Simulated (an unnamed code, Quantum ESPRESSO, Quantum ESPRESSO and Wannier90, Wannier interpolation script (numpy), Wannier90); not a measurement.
**LiAg: spin Hall conductivity from Wannier functions**

Aim: the intrinsic spin Hall conductivity of LiAg and its change with filling.

Calculated with Quantum ESPRESSO and Wannier90; PBE, plane waves, spinors with spin–orbit coupling; Wannier interpolation.

## (1) Set-up

It takes space group Pm-3m (No. 221, cubic). Conventional cell: a = 3.168 Å, b = 3.168 Å, c = 3.168 Å, α = 90.00°, β = 90.00°, γ = 90.00°. Nearest to Li lie 8 Ag at 2.74 Å. Nearest to Ag lie 8 Li at 2.74 Å. Farther neighbours are not listed.

The cell is taken from the Crystallography Open Database. 

## (2) Self-consistent run

Without spin–orbit coupling the spin Hall conductivity of a non-magnetic crystal vanishes, so the run uses two-component states. It also sets the energy scale for the windows of the Wannier step.

File scf.in:

```
&control
  calculation = 'scf', prefix = 'w', outdir = './tmp', pseudo_dir = './pseudo'
/
&system
  ibrav = 0, nat = 2, ntyp = 2
  ecutwfc = 70
  occupations = 'smearing', smearing = 'mp', degauss = 0.009996
  nbnd = 39
  noncolin = .true., lspinorb = .true.
/
&electrons
  conv_thr = 1e-09, mixing_beta = 0.4, mixing_mode = 'local-TF', electron_maxstep = 100
/
CELL_PARAMETERS angstrom
 3.16800000 0.00000000 0.00000000
 0.00000000 3.16800000 0.00000000
 0.00000000 0.00000000 3.16800000
ATOMIC_SPECIES
 Li 1.0 Li.upf
 Ag 1.0 Ag.upf
ATOMIC_POSITIONS crystal
 Li 0.00000000 0.00000000 0.00000000
 Ag 0.50000000 0.50000000 0.50000000
K_POINTS automatic
 7 7 7 0 0 0
```

Command:

```
> OMP_NUM_THREADS=1 mpirun -n 2 pw.x -nk 2 -in scf.in > scf.out
```

Log:

```text
[excerpt: banner, timings and solver notes left out]
Program PWSCF v.7.5 starts
     bravais-lattice index     =            0
     lattice parameter (alat)  =       5.9867  a.u.
     unit-cell volume          =     214.5617 (a.u.)^3
     number of atoms/cell      =            2
     number of atomic types    =            2
     number of electrons       =        22.00
     number of Kohn-Sham states=           39
     kinetic-energy cutoff     =      70.0000  Ry
     charge density cutoff     =     280.0000  Ry
     scf convergence threshold =      1.0E-09
     mixing beta               =       0.4000
     number of iterations used =            8  local-TF  mixing
     Exchange-correlation= PBE
                           (   1   4   3   4   0   0   0)
     Non magnetic calculation with spin-orbit
     celldm(1)=   5.986652  celldm(2)=   0.000000  celldm(3)=   0.000000
     celldm(4)=   0.000000  celldm(5)=   0.000000  celldm(6)=   0.000000
     crystal axes: (cart. coord. in units of alat)
               a(1) = (   1.000000   0.000000   0.000000 )
               a(2) = (   0.000000   1.000000   0.000000 )
               a(3) = (   0.000000   0.000000   1.000000 )
     reciprocal axes: (cart. coord. in units 2 pi/alat)
               b(1) = (  1.000000  0.000000  0.000000 )
               b(2) = (  0.000000  1.000000  0.000000 )
               b(3) = (  0.000000  0.000000  1.000000 )
     PseudoPot. # 1 for Li read from file:
     ./pseudo/Li.upf
     Pseudo is Norm-conserving, Zval =  3.0
     Generated using ONCVPSP code by D. R. Hamann
     PseudoPot. # 2 for Ag read from file:
     ./pseudo/Ag.upf
     Pseudo is Norm-conserving + core correction, Zval = 19.0
     Generated using ONCVPSP code by D. R. Hamann
     atomic species   valence    mass     pseudopotential
     Li                3.00     1.00000     Li( 1.00)
     Ag               19.00     1.00000     Ag( 1.00)
     48 Sym. Ops., with inversion, found
   Cartesian axes
     site n.     atom                  positions (alat units)
         1        Li     tau(   1) = (   0.0000000   0.0000000   0.0000000  )
         2        Ag     tau(   2) = (   0.5000000   0.5000000   0.5000000  )
     number of k points=    20  Methfessel-Paxton smearing, width (Ry)=  0.0100
                       cart. coord. in units 2pi/alat
        k(    1) = (   0.0000000   0.0000000   0.0000000), wk =   0.0029155
        k(    2) = (   0.0000000   0.0000000   0.1428571), wk =   0.0174927
[... cut ...]
   -35.5537 -35.5537   5.2524   5.2524   5.2546   5.2546   5.6880   5.6880
     5.9777   5.9777   6.1291   6.1291   7.9885   7.9885  14.1753  14.1753
    14.2662  14.2662  17.4049  17.4049  20.8848  20.8848  21.0488  21.0488
    21.8318  21.8318  26.9176  26.9176  29.9616  29.9632  29.9635
          k = 0.2857 0.2857 0.4286 (  2127 PWs)   bands (ev):
   -81.8476 -81.8476 -48.8644 -48.8644 -43.7680 -43.7680 -43.7604 -43.7604
   -35.5522 -35.5522   5.0974   5.0974   5.1918   5.1918   5.5679   5.5679
     6.0634   6.0634   6.3701   6.3701   9.5216   9.5216  12.0034  12.0034
    16.0134  16.0134  17.6212  17.6212  18.2970  18.2970  20.1896  20.1896
    22.1356  22.1356  24.8175  24.8175  30.9925  30.9925  32.8961
          k = 0.2857 0.4286 0.4286 (  2126 PWs)   bands (ev):
   -81.8470 -81.8470 -48.8663 -48.8663 -43.7709 -43.7709 -43.7633 -43.7633
   -35.5508 -35.5508   4.9104   4.9104   5.1150   5.1150   5.4169   5.4169
     6.2177   6.2177   6.7118   6.7118  10.9539  10.9539  12.5602  12.5602
    14.4242  14.4242  16.9022  16.9022  18.7400  18.7400  19.7815  19.7815
    20.8923  20.8923  22.2704  22.2704  33.3012  33.3012  34.7950
          k = 0.4286 0.4286 0.4286 (  2146 PWs)   bands (ev):
   -81.8468 -81.8468 -48.8683 -48.8683 -43.7700 -43.7700 -43.7700 -43.7700
   -35.5493 -35.5493   4.8691   4.8691   4.8721   4.8721   5.1914   5.1914
     6.7171   6.7171   6.7352   6.7352  12.4951  12.4951  14.2289  14.2289
    14.4371  14.4371  16.9981  16.9981  17.2178  17.2178  17.2391  17.2391
    19.3849  19.3849  20.4870  20.4870  36.9082  36.9139  36.9179
     the Fermi energy is    10.3552 ev
!    total energy              =    -324.44689893 Ry
     estimated scf accuracy    <          9.8E-10 Ry
     smearing contrib. (-TS)   =       0.00008561 Ry
     internal energy E=F+TS    =    -324.44698454 Ry
     The total energy is F=E-TS. E is the sum of the following terms:
     one-electron contribution =    -179.36432943 Ry
     hartree contribution      =      95.23465781 Ry
     xc contribution           =     -49.68978040 Ry
     ewald contribution        =    -190.62753252 Ry
     convergence has been achieved in  10 iterations
     XML data file, charge density, pseudopotentials, collected wavefunctions
     Called by init_run:
     Called by electrons:
     Called by c_bands:
     Called by *egterg:
     Called by h_psi:
                                        0.00s GPU  (     380 calls)
     General routines
     Parallel routines
=------------------------------------------------------------------------------=
   JOB DONE.
=------------------------------------------------------------------------------=
=------------------------------------------------------------------------------=
   JOB DONE.
=------------------------------------------------------------------------------=
```

Wall time 31 s (2 MPI ranks of Arm Neoverse N1, shared host); 62 s of CPU time.

Read from the output:

```yaml
fermi_energy: 10.36 eV
```

The run, held to time reversal, converged; its Fermi energy lies at 10.36 eV on this program's zero.

## (3) States along a path

A path that lies mostly off the mesh serves as the test of the interpolation.

File bands.in:

```
&control
  calculation = 'bands', prefix = 'w', outdir = './tmp', pseudo_dir = './pseudo', verbosity = 'low'
/
&system
  ibrav = 0, nat = 2, ntyp = 2
  ecutwfc = 70
  occupations = 'smearing', smearing = 'mp', degauss = 0.009996
  nbnd = 39
  noncolin = .true., lspinorb = .true.
/
&electrons
  conv_thr = 1e-09, mixing_beta = 0.4, mixing_mode = 'local-TF', electron_maxstep = 100, diago_full_acc = .true.
/
CELL_PARAMETERS angstrom
 3.16800000 0.00000000 0.00000000
 0.00000000 3.16800000 0.00000000
 0.00000000 0.00000000 3.16800000
ATOMIC_SPECIES
 Li 1.0 Li.upf
 Ag 1.0 Ag.upf
ATOMIC_POSITIONS crystal
 Li 0.00000000 0.00000000 0.00000000
 Ag 0.50000000 0.50000000 0.50000000
K_POINTS crystal_b
6
 0.00000000 0.00000000 0.00000000 10
 0.00000000 0.50000000 0.00000000 10
 0.50000000 0.50000000 0.00000000 10
 0.00000000 0.00000000 0.00000000 10
 0.50000000 0.50000000 0.50000000 10
 0.00000000 0.50000000 0.00000000 10
```

Command:

```
> OMP_NUM_THREADS=1 mpirun -n 2 pw.x -nk 2 -in bands.in > bands.out
```

Log:

```text
[excerpt: banner, timings and solver notes left out]
[banner, memory and clock lines left out]
     bravais-lattice index     =            0
     lattice parameter (alat)  =       5.9867  a.u.
     unit-cell volume          =     214.5617 (a.u.)^3
     number of atoms/cell      =            2
     number of atomic types    =            2
     number of electrons       =        22.00
     number of Kohn-Sham states=           39
     kinetic-energy cutoff     =      70.0000  Ry
     charge density cutoff     =     280.0000  Ry
     Exchange-correlation= PBE
[...]
22.9900  22.9900  25.3627  25.3627  26.0872  26.0872  27.1898
          k = 0.0000 0.5000 0.0000 (  2104 PWs)   bands (ev):
   -81.8494 -81.8494 -48.8580 -48.8580 -43.7659 -43.7659 -43.7430 -43.7430
   -35.5569 -35.5569   4.8077   4.8077   5.0373   5.0373   5.7208   5.7208
     5.9105   5.9105   6.4473   6.4473   8.6056   8.6056   8.8964   8.8964
    21.6117  21.6117  21.6517  21.6517  21.7482  21.7482  21.9709  21.9709
    22.3493  22.3493  24.5226  24.5226  26.0357  26.0357  26.7986
     XML data file, pseudopotentials, collected wavefunctions
                                        0.00s GPU  (     854 calls)
                                        0.00s GPU  (     854 calls)
```

Elapsed: 47 s, on 2 MPI ranks.

## (4) Non-self-consistent run

This interface needs every point of a uniform mesh, without symmetry, and many empty states for the outer window.

File nscf.in:

```
&control
  calculation = 'nscf', prefix = 'w', outdir = './tmp', pseudo_dir = './pseudo', verbosity = 'low'
/
&system
  ibrav = 0, nat = 2, ntyp = 2
  ecutwfc = 70
  occupations = 'smearing', smearing = 'mp', degauss = 0.009996
  nbnd = 64
  noncolin = .true., lspinorb = .true.
  nosym = .true., noinv = .true.
/
&electrons
  conv_thr = 1e-09, mixing_beta = 0.4, mixing_mode = 'local-TF', electron_maxstep = 100, diago_full_acc = .true.
/
CELL_PARAMETERS angstrom
 3.16800000 0.00000000 0.00000000
 0.00000000 3.16800000 0.00000000
 0.00000000 0.00000000 3.16800000
ATOMIC_SPECIES
 Li 1.0 Li.upf
 Ag 1.0 Ag.upf
ATOMIC_POSITIONS crystal
 Li 0.00000000 0.00000000 0.00000000
 Ag 0.50000000 0.50000000 0.50000000
K_POINTS crystal
64
 0.0000000000 0.0000000000 0.0000000000 0.01562500
 0.0000000000 0.0000000000 0.2500000000 0.01562500
 0.0000000000 0.0000000000 0.5000000000 0.01562500
 ... (the rest of the uniform mesh)
```

Command:

```
> OMP_NUM_THREADS=1 mpirun -n 2 pw.x -nk 2 -in nscf.in > nscf.out
```

Log:

```text
[excerpt: banner, timings and solver notes left out]
[banner, memory and clock lines left out]
     bravais-lattice index     =            0
     lattice parameter (alat)  =       5.9867  a.u.
     unit-cell volume          =     214.5617 (a.u.)^3
     number of atoms/cell      =            2
     number of atomic types    =            2
     number of electrons       =        22.00
     number of Kohn-Sham states=           64
     kinetic-energy cutoff     =      70.0000  Ry
     charge density cutoff     =     280.0000  Ry
[...]
14.4707  14.4707  17.4564  17.4564  22.0810  22.0810  22.2595  22.2595
    22.5514  22.5514  28.4396  28.4396  28.4496  28.4496  28.5237  28.5237
    33.8648  33.8648  34.1450  34.1450  35.4749  35.4749  35.5923  35.5923
    36.9460  36.9460  37.0225  37.0225  41.6572  41.6572  43.5188  43.5188
    44.0818  44.0818  44.1596  44.1596  48.7259  48.7259  48.7294  48.7294
     the Fermi energy is     9.7216 ev
     (compare with:    10.3552 eV, computed in scf)
     XML data file, pseudopotentials, collected wavefunctions
                                        0.00s GPU  (    1077 calls)
                                        0.00s GPU  (    1077 calls)
```

Elapsed: 2 min, on 2 MPI ranks; 4 min of CPU time.

## (5) Overlaps, projections and spin matrices

Overlaps between neighbouring points give spreads and the position operator; the spin matrices serve the spin current.

File pw2wan.in:

```
&inputpp
  outdir = './tmp', prefix = 'w', seedname = 'w'
  write_mmn = .true., write_amn = .true., write_spn = .true., spn_formatted = .true.
/
```

Command:

```
> OMP_NUM_THREADS=1 mpirun -n 2 pw2wannier90.x -in pw2wan.in > pw2wannier90.out
```

Log:

```text
[excerpt: banner, timings and solver notes left out]
[banner, memory and clock lines left out]
     Reading nscf_save data
     ./tmp/w.save/
     IMPORTANT: XC functional enforced from input :
     Exchange-correlation= PBE
                           (   1   4   3   4   0   0   0)
     Any further DFT definition will be discarded
     Please, verify this is what you really want
     Reading collected, re-writing distributed wavefunctions
      Spin CASE ( non-collinear )
  Wannier mode is: standalone
  -----------------
  *** Reading nnkp
  -----------------
[...]
0.000000    0.000000    0.000000  1  1  1    1.000000
[... cut ...]
  *** Compute  A projections
  Number of local k points =       64
  AMN calculated
  ---------------
  *** Compute  M
  ---------------
  Number of local k points =       64
  MMN calculated
  ------------------
  *** Compute  Spin
  ------------------
  Number of local k points =       64
  SPIN calculated
  *** Orbital terms are not computed
  *** SHC terms are not computed
  ----------------
  *** Write bands
  ----------------
  *** Plot info is not printed
  *** Parity info is not printed
  ------------
  *** Stop pp
  ------------
     Internal routines:
     Internal routines:
```

Run time: 38 s. Hardware: 2 MPI ranks.

## (6) Wannier90

The subspace is chosen for smoothness across the zone with the frozen states kept; with no localisation steps the functions are the projections of the trial orbitals on that subspace.

File w.win:

```
num_wann = 26
num_bands = 54
exclude_bands = 1-10
dis_win_max = 43.42
dis_froz_max = 13.36
dis_num_iter = 40
dis_conv_tol = 1e-7
dis_mix_ratio = 0.8
num_iter = 0
conv_tol = 1e-6
conv_window = 4
num_print_cycles = 50
guiding_centres = true
spinors = true
spn_formatted = true
write_u_matrices = true
begin projections
f=0.000000,0.000000,0.000000:s;p
f=0.500000,0.500000,0.500000:s;p;d
end projections
begin unit_cell_cart
ang
 3.16800000 0.00000000 0.00000000
 0.00000000 3.16800000 0.00000000
 0.00000000 0.00000000 3.16800000
end unit_cell_cart
begin atoms_frac
Li 0.00000000 0.00000000 0.00000000
Ag 0.50000000 0.50000000 0.50000000
end atoms_frac
mp_grid = 4 4 4
begin kpoints
 0.0000000000 0.0000000000 0.0000000000
 0.0000000000 0.0000000000 0.2500000000
 0.0000000000 0.0000000000 0.5000000000
 ... (the rest of the uniform mesh)
end kpoints
```

Command:

```
> OMP_NUM_THREADS=1 mpirun -n 2 wannier90.x w > wannier90.out
```

Log:

```text
[excerpt: banners, tables of k-points and intermediate centres left out]
                                    SYSTEM
                                    ------
                              Lattice Vectors (Ang)
                    a_1     3.168000   0.000000   0.000000
                    a_2     0.000000   3.168000   0.000000
                    a_3     0.000000   0.000000   3.168000
                   Unit Cell Volume:      31.79476  (Ang^3)
                        Reciprocal-Space Vectors (Ang^-1)
                    b_1     1.983329   0.000000   0.000000
                    b_2     0.000000   1.983329   0.000000
                    b_3     0.000000   0.000000   1.983329
 *----------------------------------------------------------------------------*
 |   Site       Fractional Coordinate          Cartesian Coordinate (Ang)     |
 +----------------------------------------------------------------------------+
 | li   1   0.00000   0.00000   0.00000   |    0.00000   0.00000   0.00000    |
 | ag   1   0.50000   0.50000   0.50000   |    1.58400   1.58400   1.58400    |
 *----------------------------------------------------------------------------*
                                ------------
                                K-POINT GRID
[... cut ...]
  WF centre and spread    8  (  0.000000, -0.000000,  0.000000 )     1.34803814
  WF centre and spread    9  (  1.584000,  1.584000,  1.584000 )     1.81139267
  WF centre and spread   10  (  1.584000,  1.584000,  1.584000 )     1.81139267
  WF centre and spread   11  (  1.584000,  1.584000,  1.584000 )     1.99423371
  WF centre and spread   12  (  1.584000,  1.584000,  1.584000 )     1.99423371
  WF centre and spread   13  (  1.584000,  1.584000,  1.584000 )     1.99423435
  WF centre and spread   14  (  1.584000,  1.584000,  1.584000 )     1.99423435
  WF centre and spread   15  (  1.584000,  1.584000,  1.584000 )     1.99423435
  WF centre and spread   16  (  1.584000,  1.584000,  1.584000 )     1.99423435
  WF centre and spread   17  (  1.584000,  1.584000,  1.584000 )     0.65914348
  WF centre and spread   18  (  1.584000,  1.584000,  1.584000 )     0.65914348
  WF centre and spread   19  (  1.584000,  1.584000,  1.584000 )     0.64968125
  WF centre and spread   20  (  1.584000,  1.584000,  1.584000 )     0.64968125
  WF centre and spread   21  (  1.584000,  1.584000,  1.584000 )     0.64968125
  WF centre and spread   22  (  1.584000,  1.584000,  1.584000 )     0.64968125
  WF centre and spread   23  (  1.584000,  1.584000,  1.584000 )     0.65914349
  WF centre and spread   24  (  1.584000,  1.584000,  1.584000 )     0.65914349
  WF centre and spread   25  (  1.584000,  1.584000,  1.584000 )     0.64968128
  WF centre and spread   26  (  1.584000,  1.584000,  1.584000 )     0.64968128
  Sum of centres and spreads ( 28.512000, 28.512000, 28.512000 )    33.66680941
         Spreads (Ang^2)       Omega I      =    20.037253418
        ================       Omega D      =     0.000042698
                               Omega OD     =    13.629513294
    Final Spread (Ang^2)       Omega Total  =    33.666809410
 Writing checkpoint file w.chk... done
 *---------------------------------------------------------------------------*
 |                               PLOTTING                                    |
 *---------------------------------------------------------------------------*
 *===========================================================================*
 *===========================================================================*
 All done: wannier90 exiting
```

Wannier90's subspace iteration was stopped at its cap, which is common practice; the check of the interpolation is the first test of the model.

Numbers from this step:

| Item | Value |
| --- | --- |
| gauge-invariant spread | 20.04 Å² |
| diagonal spread | 4.27e-5 Å² |
| off-diagonal spread | 13.63 Å² |
| total spread | 33.67 Å² |

(Continued in part 2 of 2.)

[Logs and program files are shortened in this print: banners, set-up blocks, solver, clock and traceback lines can be left out without a mark of their own.]

[Logs are printed without paths, hosts, clocks, repeated set-up lines and the standing remarks that a program may print on its own settings, such as how far it seeks lower states.]

[Hosts, paths, dates, database ids (printed as entryN), source tags and the programs' standing remarks are cut or masked in the printed files.]

[Where a cell is said to come from a database of computed structures, the database is the Materials Project.]

[Lattice constants of own cells that a recipe calls measured were typed without a cited source.]
